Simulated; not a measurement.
Records of electronic-structure calculations.

## LaPt2 (Fd-3m): phonon-mediated transition temperature

It takes space group Fd-3m (No. 227, cubic). The conventional cell has a = 7.745 Å, b = 7.745 Å, c = 7.745 Å, α = 90.00°, β = 90.00°, γ = 90.00°. Nearest to La lie 12 Pt at 3.21 Å and 4 La at 3.35 Å. Pt has 6 Pt at 2.74 Å and 6 La at 3.21 Å nearest. Farther neighbours are not listed.

```
La Pt
1.0
     0.00000    3.87265    3.87265
     3.87265    0.00000    3.87265
     3.87265    3.87265    0.00000
La Pt
2 4
Direct
  0.00000 0.00000 0.00000
  0.25000 0.25000 0.25000
  0.62500 0.62500 0.62500
  0.12500 0.62500 0.62500
  0.62500 0.62500 0.12500
  0.62500 0.12500 0.62500
```

```yaml
method: DFT PBEsol, scalar-relativistic, plane waves, PAW; PAW set soft_1
program: unnamed code
settings_of_one_run: cutoff 420 eV, 6×6×6 k-mesh, Methfessel-Paxton occupations, smearing width 0.2 eV, 12×12×12 scattering mesh, 2×2×2 q-mesh, PAW set soft 1
cost: 5 runs, 16 min in all on 8 threads of Arm Neoverse V1, shared host (the runs of this entry)
notes: The program’s warnings: phonon interpolation lacks quadrupole term. The resistivity is not converged: the component that moves most changes by 21 % between the two finest meshes at 300 K. No spin–orbit coupling, which matters for Pt. By the run’s own test λ is not converged in the fine mesh: it moves by 24 % between the two finest, and by up to 8202 % in the other runs. The run’s transport test calls it not converged in the mesh; ρ(300 K) moves by 21 % in the component that moves most. These meshes are coarse. μ* is a typed number, phonons are harmonic, and spin fluctuations are left out; with λ this near or under μ*(1 + 0.62 λ), the formulas give Tc only to its order of magnitude, or none.
meshes: q 2×2×2, k 6×6×6, scattering 12×12×12
coupling_constant_lambda: 0.197
log_mean_phonon_energy_omega_log: 10.2 meV
```

In the last run (PBEsol, q 2×2×2, k 6×6×6, scattering 12×12×12), with λ = 0.20 and ħω_log = 10.2 meV, Tc at μ* = 0.13 is under 1 mK by the formulas. Measured: transition temperature: 0.46 K (literature Tc; quoted in “Superconductivity in La3Pt4”, 2012, arxiv:1210.4624). At μ* = 0.13 the calculation finds no transition over 1 mK; λ may be underestimated on these meshes, μ* may be smaller, or the pairing may not be by phonons alone.

[Logs are printed without paths, hosts, clocks, repeated set-up lines and the standing remarks that a program may print on its own settings, such as how far it seeks lower states.]

[Hosts, paths, dates, database ids (printed as entryN), source tags and the programs' standing remarks are cut or masked in the printed files.]
